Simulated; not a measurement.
# Angle-resolved view of bilayer T-MgBr2

Wanted: the bands by layer, the work function or ionisation potential, and valence spectra of bilayer T-MgBr2.

Calculated with an electronic-structure code; DFT, PBEsol, plane-wave PAW, default files, scalar-relativistic, in the first sound run; inputs show where later runs differ.

### Step 1. Set-up

The cell holds 6 atoms: 4 Br and 2 Mg. Its edges and angles: a = 3.810 Å, b = 3.810 Å, c = 24.390 Å, α = 90.0°, β = 90.0°, γ = 120.0°. It derives from MgBr2. How the cell was made: sheets cut from a layered crystal; 2 sheets. Regions: L1, 1 atom (1 Br); L2, 1 atom (1 Mg); L3, 1 atom (1 Br); rest, 3 atoms (2 Br and 1 Mg). Vacuum lies along c.

As a file:

```cif
data_structure
_symmetry_space_group_name_H-M 'P 1'
_symmetry_Int_Tables_number 1
_cell_length_a 3.8100
_cell_length_b 3.8100
_cell_length_c 24.3900
_cell_angle_alpha 90.000
_cell_angle_beta 90.000
_cell_angle_gamma 120.000
_cell_volume 306.61
loop_
_atom_site_label
_atom_site_type_symbol
_atom_site_fract_x
_atom_site_fract_y
_atom_site_fract_z
_atom_site_occupancy
Br1 Br 0.33333 0.66667 0.69250 1
Mg2 Mg 0.00000 0.00000 0.62833 1
Br3 Br 0.66667 0.33333 0.56417 1
Br4 Br 0.33333 0.66667 0.43583 1
Mg5 Mg 0.00000 0.00000 0.37167 1
Br6 Br 0.66667 0.33333 0.30750 1
```

### Step 2. Relaxing the atoms

Levels and vacuum steps follow bond lengths, so the atoms are relaxed first. A dispersion term is on, which sets the spacing of the sheets.

input.yaml

```yaml
crystal:
  lattice:
    - [3.81, 0.0, 0.0]
    - [-1.905, 3.299556788, 0.0]
    - [0.0, 0.0, 24.39]
  atoms:
    - { symbol: Br, position: [0.333333333, 0.666666667, 0.692496925] }
    - { symbol: Mg, position: [0.0, 0.0, 0.628331283] }
    - { symbol: Br, position: [0.666666667, 0.333333333, 0.564165642] }
    - { symbol: Br, position: [0.333333333, 0.666666667, 0.435834358] }
    - { symbol: Mg, position: [0.0, 0.0, 0.371668717] }
    - { symbol: Br, position: [0.666666667, 0.333333333, 0.307503075] }
kpoints:
  mp_grid: { grid: [6, 6, 1] }
scf:
  occupations: { method: fermi_dirac, width: 0.02 }
  n_extra_bands: 8
hamiltonian:
  xc: pbesol
  pseudopotentials: { kind: paw }
  dispersion: d3bj
output:
  forces: true
  write_potential: true
  volumetric_format: []
relax:
  f_tol: 0.03
  max_steps: 45
```

Run with:

```bash
dft run input.yaml --threads 4 --pin off --max-ram 10240MiB --backend cpu --events-out ev --progress --plain --runs-dir out
```

Numbers of over 12 decimals in the logs are rounded to 6 here.

The program printed:

```text
scf.n_extra_bands = 8 over 24 filled bands (N_el = 48.0): the run solves 32 bands
Engine: dft, aarch64-unknown-linux-gnu
Pseudopotentials: kind: paw
Pseudopotential: Br, paw, valence charge 7, recommended cutoff 420 eV (normal), Br.paw
Pseudopotential: Mg, paw, valence charge 10, recommended cutoff 420 eV (normal), Mg.paw
Functional definition: PBEsol
  exchange = pbesol_x
  correlation = pbesol_c
Crystal: 6 atoms, lattice volume = 306.614 Å³
Basis set: ecut = 420 eV, 5973 PW (Γ), exchange–correlation on 54×54×360 points (8 copies of the dense FFT grid, shifted against one another)
Bands: 32, of which v1, the nominal top of the filled ones, is band 24 counted from 1 (23 counted from 0)
Symmetry: 12 space group operations
Space group: P-3m1 (ITA 164), of the structure as read, at distance tolerance 6.7e-5 Å
k-points: 7 of 36
Non-local potential: Br, projectors of the file, l = 0: 2, l = 1: 2, l = 2: 2
Non-local potential: Mg, projectors of the file, l = 0: 3, l = 1: 2, l = 2: 1
PAW form: soft (Blöchl's): semilocal exchange-correlation on the pseudo side does not see the compensation charge
PAW frozen core: Br, regenerated for the run's functional, and the local potential with it (the file was generated under x = pbe(κ = 0.804, μ = 0.219515), c = pbe(β = 0.066725))
PAW frozen core: Mg, regenerated for the run's functional, and the local potential with it (the file was generated under x = pbe(κ = 0.804, μ = 0.219515), c = pbe(β = 0.066725))
PAW one-centre angular grid: Br, 110 points (default); XC on 64 Gauss nodes
PAW one-centre angular grid: Mg, 110 points (default); XC on 64 Gauss nodes
Initial density: superposition of atomic densities (neutral atoms: chi_scale 0, normalization atom), corrected by the library's trained network
Initial wavefunctions: pseudopotential atomic-orbital guess
Functional: x = pbesol(κ = 0.804, μ = 0.123457), c = pbesol(β = 0.046)
SCF iter   1: F=—  HF=-14780.092650 eV  |F-HF|=—  |Δ(HF+E_count)|=         —  Δρ=1.42e-3  dr2=6.59e-3  ethr=1.77e-3  ⟨swp⟩=13.9  Hψ=1490  notcnv=0
preconditioner: auto → Resta (q_TF=auto, 2.003 Å⁻¹)  ε∞=2.1  [insulator: Δε(μ)=4.398 eV  Ē_g=11.557 eV  σ=0.020 eV  W_gap=1.00  n_scr=44 (ndim 8)  ℏωp=12.0 eV  f_vac=0.480  D(μ)=0.00/eV (n_scr^D=0)  ε∞_Penn≈2.1  vacuum switching on, ρ_ref=9.7e-3 e/Å³]
SCF iter   2: F=—  HF=-14780.091495 eV  |F-HF|=—  |Δ(HF+E_count)|=   1.15e-3  Δρ=7.68e-4  dr2=2.90e-3  ethr=1.37e-5  ⟨swp⟩=3.0  Hψ=512  notcnv=0  defer=17
SCF iter   3: F=—  HF=-14780.091704 eV  |F-HF|=—  |Δ(HF+E_count)|=   2.09e-4  Δρ=3.78e-4  dr2=1.52e-3  ethr=6.04e-6  ⟨swp⟩=2.3  Hψ=352  notcnv=0  defer=17
SCF iter   4: F=—  HF=-14780.091299 eV  |F-HF|=—  |Δ(HF+E_count)|=   4.05e-4  Δρ=1.15e-4  dr2=7.11e-5  ethr=3.17e-6  ⟨swp⟩=2.0  Hψ=284  notcnv=0  defer=17
iter 5 did not close the SCF: its close was put off for the readings that it lacked (scf_convergence_deferred on its scf_iter line)
SCF iter   5: F=-14780.091294 eV  HF=-14780.091294 eV  |F-HF|=4.90e-7  |Δ(HF+E_count)|=   4.77e-6  Δρ=1.79e-5  dr2=1.55e-6  ethr=1.48e-7  ⟨swp⟩=2.0  Hψ=298  notcnv=0  defer=17
SCF iter   6: F=-14780.091295 eV  HF=-14780.091295 eV  |F-HF|=4.81e-8  |Δ(HF+E_count)|=   7.89e-7  Δρ=3.28e-6  dr2=3.78e-8  ethr=3.23e-9  ⟨swp⟩=9.0  Hψ=1710  notcnv=0
SCF 1 converged in 6 iterations: F = -14780.091295 eV  dr2 = 3.78e-8
  greatest PAW one-centre occupation: 1.000 electrons in one spin orbital (limit 2), on the Mg atom at site 4 (counted from 0), in its partial waves of l = 0
relax step   1: F+E_penalty+E_count = -14780.09129470 eV  Δ(F+E_penalty+E_count) = +0.000e0 eV  max|allowed force component| = 3.808e-1 eV/Å  Δτ_max = 0.0000 Å  (6 SCF iters, dr2 threshold 2.25e-5 eV, accepted)
Initial density: handed on by an earlier stage of this run
Initial wavefunctions: those handed on with the density
iter 1 solved again at ethr=1.40e-4 eV; its pass at ethr=3.10e-3 eV (dr2=6.72e-2 eV) is discarded
SCF iter   1: F=—  HF=-14780.126278 eV  |F-HF|=—  |Δ(HF+E_count)|=         —  Δρ=3.54e-3  dr2=8.16e-2  ethr=1.40e-4  ⟨swp⟩=2.0  Hψ=1007  notcnv=0  defer=22
eigensolver tolerance schedule calibrated: the retry pair's looser diagonalisation under-reported the residual by θ = 0.18 (0.13/decade); ethr = c·dr2/N_el runs at the constant in force after the calibration composes with the one it found (an armed cap, an earlier calibration), c = 5.8e-2
preconditioner: auto → Resta (q_TF=auto, 2.003 Å⁻¹)  ε∞=2.0  [insulator: Δε(μ)=4.772 eV  Ē_g=11.876 eV  σ=0.020 eV  W_gap=1.00  n_scr=44 (ndim 8)  ℏωp=12.0 eV  f_vac=0.497  D(μ)=0.00/eV (n_scr^D=0)  ε∞_Penn≈2.0  vacuum switching on, ρ_ref=1.0e-2 e/Å³]
SCF iter   2: F=—  HF=-14780.105789 eV  |F-HF|=—  |Δ(HF+E_count)|=   2.05e-2  Δρ=1.56e-3  dr2=7.40e-3  ethr=9.92e-5  ⟨swp⟩=3.1  Hψ=346  notcnv=0  defer=22
SCF iter   3: F=—  HF=-14780.104239 eV  |F-HF|=—  |Δ(HF+E_count)|=   1.55e-3  Δρ=5.74e-4  dr2=1.08e-3  ethr=9.00e-6  ⟨swp⟩=2.1  Hψ=353  notcnv=0  defer=22
SCF iter   4: F=—  HF=-14780.104186 eV  |F-HF|=—  |Δ(HF+E_count)|=   5.22e-5  Δρ=9.56e-5  dr2=8.26e-5  ethr=1.31e-6  ⟨swp⟩=2.0  Hψ=314  notcnv=0  defer=22
SCF iter   5: F=-14780.104177 eV  HF=-14780.104178 eV  |F-HF|=1.72e-6  |Δ(HF+E_count)|=   8.02e-6  Δρ=4.36e-5  dr2=8.80e-6  ethr=1.10e-8  ⟨swp⟩=12.9  Hψ=2162  notcnv=0
SCF 2 converged in 5 iterations: F = -14780.104177 eV  dr2 = 8.80e-6
relax step   2: F+E_penalty+E_count = -14780.10417663 eV  Δ(F+E_penalty+E_count) = -1.288e-2 eV  max|allowed force component| = 4.045e-1 eV/Å  Δτ_max = 0.1914 Å  (5 SCF iters, dr2 threshold 9.06e-6 eV, accepted)
SCF iter   1: F=—  HF=-14780.144682 eV  |F-HF|=—  |Δ(HF+E_count)|=         —  Δρ=3.36e-3  dr2=3.97e-2  ethr=1.79e-3  ⟨swp⟩=6.1  Hψ=814  notcnv=0  defer=5
preconditioner: auto → Resta (q_TF=auto, 2.003 Å⁻¹)  ε∞=2.0  [insulator: Δε(μ)=4.626 eV  Ē_g=11.780 eV  σ=0.020 eV  W_gap=1.00  n_scr=44 (ndim 8)  ℏωp=12.0 eV  f_vac=0.502  D(μ)=0.00/eV (n_scr^D=0)  ε∞_Penn≈2.0  vacuum switching on, ρ_ref=1.0e-2 e/Å³]
SCF iter   2: F=—  HF=-14780.141488 eV  |F-HF|=—  |Δ(HF+E_count)|=   3.19e-3  Δρ=1.68e-3  dr2=6.96e-3  ethr=8.28e-5  ⟨swp⟩=2.6  Hψ=399  notcnv=0  defer=21
SCF iter   3: F=—  HF=-14780.141939 eV  |F-HF|=—  |Δ(HF+E_count)|=   4.51e-4  Δρ=7.10e-4  dr2=1.53e-3  ethr=1.45e-5  ⟨swp⟩=2.7  Hψ=349  notcnv=0  defer=21
SCF iter   4: F=—  HF=-14780.142080 eV  |F-HF|=—  |Δ(HF+E_count)|=   1.40e-4  Δρ=9.30e-5  dr2=5.54e-5  ethr=3.19e-6  ⟨swp⟩=2.3  Hψ=303  notcnv=0  defer=21
SCF iter   5: F=-14780.142068 eV  HF=-14780.142068 eV  |F-HF|=4.95e-7  |Δ(HF+E_count)|=   1.13e-5  Δρ=4.01e-5  dr2=4.16e-6  ethr=2.13e-8  ⟨swp⟩=12.9  Hψ=2132  notcnv=0
SCF 3 converged in 5 iterations: F = -14780.142068 eV  dr2 = 4.16e-6
relax step   3: F+E_penalty+E_count = -14780.14206773 eV  Δ(F+E_penalty+E_count) = -3.789e-2 eV  max|allowed force component| = 6.803e-2 eV/Å  Δτ_max = 0.1707 Å  (5 SCF iters, dr2 threshold 1.02e-5 eV, accepted)
[...]
relax step   4: F+E_penalty+E_count = -14780.14690485 eV  Δ(F+E_penalty+E_count) = -4.837e-3 eV  max|allowed force component| = 1.711e-2 eV/Å  Δτ_max = 0.0425 Å  (6 SCF iters, accepted)
SCF iter   1: F=—  HF=-14780.148101 eV  |F-HF|=—  |Δ(HF+E_count)|=         —  Δρ=7.90e-4  dr2=1.79e-3  ethr=3.51e-5  ⟨swp⟩=6.1  Hψ=713  notcnv=0  defer=21
preconditioner: auto → Resta (q_TF=auto, 2.003 Å⁻¹)  ε∞=2.0  [insulator: Δε(μ)=4.645 eV  Ē_g=11.758 eV  σ=0.020 eV  W_gap=1.00  n_scr=44 (ndim 8)  ℏωp=12.0 eV  f_vac=0.495  D(μ)=0.00/eV (n_scr^D=0)  ε∞_Penn≈2.0  vacuum switching on, ρ_ref=1.0e-2 e/Å³]
SCF iter   2: F=—  HF=-14780.148056 eV  |F-HF|=—  |Δ(HF+E_count)|=   4.44e-5  Δρ=3.99e-4  dr2=3.91e-4  ethr=3.72e-6  ⟨swp⟩=2.1  Hψ=351  notcnv=0  defer=21
SCF iter   3: F=—  HF=-14780.148101 eV  |F-HF|=—  |Δ(HF+E_count)|=   4.48e-5  Δρ=1.40e-4  dr2=1.05e-4  ethr=8.15e-7  ⟨swp⟩=2.1  Hψ=263  notcnv=0  defer=21
SCF iter   4: F=—  HF=-14780.148094 eV  |F-HF|=—  |Δ(HF+E_count)|=   7.05e-6  Δρ=2.00e-5  dr2=5.91e-7  ethr=2.18e-7  ⟨swp⟩=2.4  Hψ=297  notcnv=0  defer=21
SCF iter   5: F=—  HF=-14780.148001 eV  |F-HF|=—  |Δ(HF+E_count)|=   9.30e-5  Δρ=6.36e-6  dr2=9.75e-8  ethr=2.08e-10  ⟨swp⟩=11.1  Hψ=1716  notcnv=0
SCF iter   6: F=-14780.148001 eV  HF=-14780.148001 eV  |F-HF|=1.96e-10  |Δ(HF+E_count)|=   3.30e-8  Δρ=8.40e-7  dr2=2.58e-9  ethr=2.03e-10  ⟨swp⟩=8.0  Hψ=1480  notcnv=0
SCF 5 converged in 6 iterations: F = -14780.148001 eV  dr2 = 2.58e-9
relax step   5: F+E_penalty+E_count = -14780.14800133 eV  Δ(F+E_penalty+E_count) = -1.096e-3 eV  max|allowed force component| = 9.256e-3 eV/Å  Δτ_max = 0.0328 Å  (6 SCF iters, accepted)
NSCF: frozen V_eff on 7 k-points
the band table was solved once a step of the walk had ended and its energy, with any forces and stress, was formed, with the checks that follow a solve (1446 applications of the Hamiltonian). They found nothing against the state; the energy, forces and stress were not computed again (output.eigenvalues in the input reference)
SCF converged after 6 iterations
Free energy (F): -14780.148001 eV
Harris-Foulkes:  -14780.148001 eV  (|F-HF|=1.96e-10)
Internal energy: -14780.148001 eV  (E = F + TS)
E sigma→0 (E₀):  -14780.148001 eV
Fermi energy:    0.111035 eV
--- Per-component energies (eV) ---
  E_band       = -1030.790290
  E_kinetic    = 688.993212
  E_local      = -23971.599288  (includes V_loc(G=0)·N_el)
  E_nonlocal   = 474.870699
  E_hartree    = 11185.711985
  E_xc         = -1105.834737
  E_vxc        = -492.775375  (∫ρ·V_xc dr)
  E_paw        = -9374.644248  (= ΣΔE_a)
  E_vpaw       = -101.704356  (= ΣTr[D̂ρ^β])
  E_aug_tail   = -0.000012  (compensation charges beyond the density's cutoff)
  E_ewald      = 7323.013904
  E_disp       = -1.146322  (pairwise vdW)
  E_core_change = 0.486806  (= ΣΔE_core)
  E_smearing   = -0.000000  (= −TS)
  E_closure    = 0.000000  (closes the sum)
  Σ components = -14780.148001   (vs F -14780.148001, Δ=0.00e0)
--- Forces (eV/Å), atoms counted from 1 ---
  atom   1  Br    -0.00000000     0.00000000    -0.00472502
  atom   2  Mg     0.00000000     0.00000000     0.00203829
  atom   3  Br     0.00000000    -0.00000000     0.00925637
  atom   4  Br     0.00000000     0.00000000    -0.00925637
  atom   5  Mg    -0.00000000    -0.00000000    -0.00203829
  atom   6  Br     0.00000000    -0.00000000     0.00472502
  max |Σ_I F_I| component: 1.84e-17 eV/Å
--- Band table (eV; the first three rows and the last of 7) ---
  k-point 0: bands = [... 20 lower, -2.2821, -2.2821, -2.2224, -2.2224, 2.4211, 3.0506, 3.7362, 3.7384, ... 4 higher]
  k-point 1: bands = [... 20 lower, -2.7141, -2.3944, -2.2987, -2.2588, 3.4115, 3.7431, 4.5695, 4.6020, ... 4 higher]
  k-point 2: bands = [... 20 lower, -2.7483, -2.6429, -2.5362, -2.5063, 3.4931, 3.7361, 4.3280, 4.6489, ... 4 higher]
  k-point 6: bands = [... 20 lower, -3.1186, -3.1186, -2.7059, -2.7059, 3.8996, 4.4490, 5.5518, 5.5518, ... 4 higher]
--- Relaxed structure (5 steps of the walk, 5 accepted, 0 SCFs on fresh bases) ---
  F+E_penalty+E_count = -14780.14800133 eV   max|allowed force component| = 9.256e-3 eV/Å
  atoms:
    - { symbol: Br, position: [0.333333, 0.666667, 0.685047] }
    - { symbol: Mg, position: [-2.2611798718967463e-18, 0, 0.623559] }
    - { symbol: Br, position: [0.666667, 0.333333, 0.562340] }
    - { symbol: Br, position: [0.333333, 0.666667, 0.437660] }
    - { symbol: Mg, position: [2.261179871896746e-18, 0, 0.376441] }
    - { symbol: Br, position: [0.666667, 0.333333, 0.314953] }
```

Run time: 4.5 s. Hardware: 4 threads of Arm Neoverse V2, shared host; peak memory 0.6 GiB.

Relaxation path:

```csv
step,energy less that of the first step (eV),largest force component (eV/Å)
1,0.0000,0.3808
2,-0.0129,0.4045
3,-0.0508,0.0680
4,-0.0556,0.0171
5,-0.0567,0.0093
```

Forces are held to the 12 operations that the run works with; a distortion that breaks them can't arise in this run.

The atoms that moved most (Å):

```csv
atom,dx,dy,dz,length
Br6,0.000,0.000,0.182,0.182
Br1,0.000,0.000,-0.182,0.182
Mg2,0.000,0.000,-0.116,0.116
Mg5,0.000,0.000,0.116,0.116
Br3,0.000,0.000,-0.045,0.045
Br4,0.000,0.000,0.045,0.045
```

The relaxed structure:

```xyz
6
Lattice="3.8100 0.0000 0.0000 -1.9050 3.2996 0.0000 0.0000 0.0000 24.3900" Properties=species:S:1:pos:R:3
Br    0.0000    2.1997   16.7083
Mg    0.0000    0.0000   15.2086
Br    1.9050    1.0999   13.7155
Br    0.0000    2.1997   10.6745
Mg    0.0000    0.0000    9.1814
Br    1.9050    1.0999    7.6817
```

Numbers from this step:

| Property | Result |
| --- | --- |
| free energy | -14780.1480 eV |
| Fermi energy | 0.1110 eV |
| symmetry operations | 12 |
| gap on the k-mesh | 4.643 eV |
| ionisation potential, upper face | 7.335 eV |
| upper vacuum level less the lowest empty level (Kohn–Sham affinity) | 2.692 eV |
| ionisation potential, lower face | 7.335 eV |

The relaxation ends 9.5 meV an atom lower, with a largest force component of 0.0093 eV/Å.

### Step 3. Layer-resolved bands, DOS and potential

The main run: bands along the zone's path, each state's share in the top and middle regions, the DOS and the planar potential.

input.yaml

```yaml
crystal:
  lattice:
    - [3.8099999998, 0.0, 0.0]
    - [-1.9049999999, 3.2995567882, 0.0]
    - [0.0, 0.0, 24.39]
  atoms:
    - { symbol: Br, position: [0.3333333333, 0.6666666667, 0.6850466596] }
    - { symbol: Mg, position: [0.0, 0.0, 0.6235589657] }
    - { symbol: Br, position: [0.6666666667, 0.3333333333, 0.5623396975] }
    - { symbol: Br, position: [0.3333333333, 0.6666666667, 0.4376603025] }
    - { symbol: Mg, position: [0.0, 0.0, 0.3764410343] }
    - { symbol: Br, position: [0.6666666667, 0.3333333333, 0.3149533404] }
kpoints:
  mp_grid: { grid: [12, 12, 1] }
scf:
  occupations: { method: fermi_dirac, width: 0.02 }
  n_extra_bands: 10
hamiltonian:
  xc: pbesol
  pseudopotentials: { kind: paw }
output:
  forces: true
  write_potential: true
  volumetric_format: []
  efg: { contact_densities: true }
  dos:
    projected: true
    de: 0.05
    e_range: [-30, 12]
    method: { smearing: { sigma: 0.12, scheme: gaussian } }
  eigenstates:
    kpoints:
      - [0.33333333, 0.33333333, 0.0]
      - [0.31666667, 0.31666667, 0.0]
      - [0.3, 0.3, 0.0]
      - [0.28333333, 0.28333333, 0.0]
      - [0.26666667, 0.26666667, 0.0]
      - [0.25, 0.25, 0.0]
      # [... 40 more points ...]
      - [0.36666667, 0.26666667, 0.0]
      - [0.35, 0.3, 0.0]
    e_range: [-8.0, 6.0]
    unfold:
      supercell_matrix: [[1, 0, 0], [0, 1, 0], [0, 0, 1]]
      layers:
        axis: 3
        edges: [0.150951, 0.407051, 0.407902, 0.592098, 0.592949, 0.849048]
```

The program printed:

```text
[...]
Crystal: 6 atoms, lattice volume = 306.614 Å³
Basis set: ecut = 420 eV, 5973 PW (Γ), exchange–correlation on 54×54×360 points (8 copies of the dense FFT grid, shifted against one another)
Bands: 34, of which v1, the nominal top of the filled ones, is band 24 counted from 1 (23 counted from 0)
Symmetry: 12 space group operations
[...]
k-points: 19 of 144
[...]
SCF iter   1: F=—  HF=-14779.002589 eV  |F-HF|=—  |Δ(HF+E_count)|=         —  Δρ=1.41e-3  dr2=6.20e-3  ethr=1.77e-3  ⟨swp⟩=12.0  Hψ=4240  notcnv=0  defer=3
[...]
SCF iter   7: F=-14779.002724 eV  HF=-14779.002724 eV  |F-HF|=1.51e-9  |Δ(HF+E_count)|=   1.68e-8  Δρ=1.86e-6  dr2=2.22e-8  ethr=2.08e-10  ⟨swp⟩=23.4  Hψ=5751  notcnv=0
SCF 1 converged in 7 iterations: F = -14779.002724 eV  dr2 = 2.22e-8
[...]
NSCF: frozen V_eff on 48 k-points
SCF converged after 7 iterations
Free energy (F): -14779.002724 eV
[...]
Internal energy: -14779.002724 eV  (E = F + TS)
E sigma→0 (E₀):  -14779.002724 eV
Fermi energy:    0.126350 eV
[...]
--- Forces (eV/Å), atoms counted from 1 ---
  atom   1  Br    -0.00000000     0.00000000     0.04551023
  atom   2  Mg     0.00000000     0.00000000     0.04308896
  atom   3  Br     0.00000000    -0.00000000     0.03403873
  atom   4  Br     0.00000000     0.00000000    -0.03403873
  atom   5  Mg    -0.00000000    -0.00000000    -0.04308896
  atom   6  Br    -0.00000000    -0.00000000    -0.04551023
  max |Σ_I F_I| component: 1.86e-17 eV/Å
--- PAW observables at the nuclei: V_zz in 10²¹ V/m², potentials from the cell's mean, atoms counted from 1 ---
  atom   1  Br V_zz =    -3.410805   η = 0.0000   by run symmetry: allowed
            electrostatic potential = -4900.422892 V   contact ρ = 292711.345984 e/Å³
  atom   2  Mg V_zz =    +0.112188   η = 0.0000   by run symmetry: allowed
            electrostatic potential = -1093.195526 V   contact ρ = 7762.074348 e/Å³
  atom   3  Br V_zz =    -3.678438   η = 0.0000   by run symmetry: allowed
            electrostatic potential = -4900.392437 V   contact ρ = 292711.956909 e/Å³
  atom   4  Br V_zz =    -3.678438   η = 0.0000   by run symmetry: allowed
            electrostatic potential = -4900.392437 V   contact ρ = 292711.956909 e/Å³
  atom   5  Mg V_zz =    +0.112188   η = 0.0000   by run symmetry: allowed
            electrostatic potential = -1093.195526 V   contact ρ = 7762.074348 e/Å³
  atom   6  Br V_zz =    -3.410805   η = 0.0000   by run symmetry: allowed
            electrostatic potential = -4900.422892 V   contact ρ = 292711.345984 e/Å³
--- Band table (eV; the first three rows and the last of 19) ---
  k-point 0: bands = [... 20 lower, -2.2825, -2.2825, -2.2228, -2.2228, 2.4208, 3.0504, 3.7359, 3.7381, ... 6 higher]
  k-point 1: bands = [... 20 lower, -2.4548, -2.3100, -2.2386, -2.2258, 2.7370, 3.2890, 4.0319, 4.0372, ... 6 higher]
  k-point 2: bands = [... 20 lower, -2.7145, -2.3948, -2.2992, -2.2593, 3.4112, 3.7429, 4.5692, 4.6018, ... 6 higher]
  k-point 18: bands = [... 20 lower, -3.1190, -3.1190, -2.7063, -2.7063, 3.8994, 4.4488, 5.5515, 5.5515, ... 6 higher]
```

The job ended after 8.8 s (4 threads; peak memory 0.73 GiB).

Numbers from this step:

| Item | Value |
| --- | --- |
| free energy | -14779.0027 eV |
| Fermi energy | 0.1263 eV |
| gap on the k-mesh | 4.644 eV |
| zero of energy | valence-band maximum |
| share of occupied states in no projected shell | 0.0117 of the occupied states in the window |
| ionisation potential, upper face | 7.336 eV |
| ionisation potential, lower face | 7.336 eV |

(Continued in part 2 of 3.)

[Logs are printed without paths, hosts, clocks, repeated set-up lines and the standing remarks that a program may print on its own settings, such as how far it seeks lower states.]

[Hosts, paths, dates, database ids (printed as entryN), source tags and the programs' standing remarks are cut or masked in the printed files.]

[Maps of the electrostatic potential energy from the program leave out the sawtooth potential of an applied field or a dipole correction, so their vacuum need not be flat; work functions include it.]
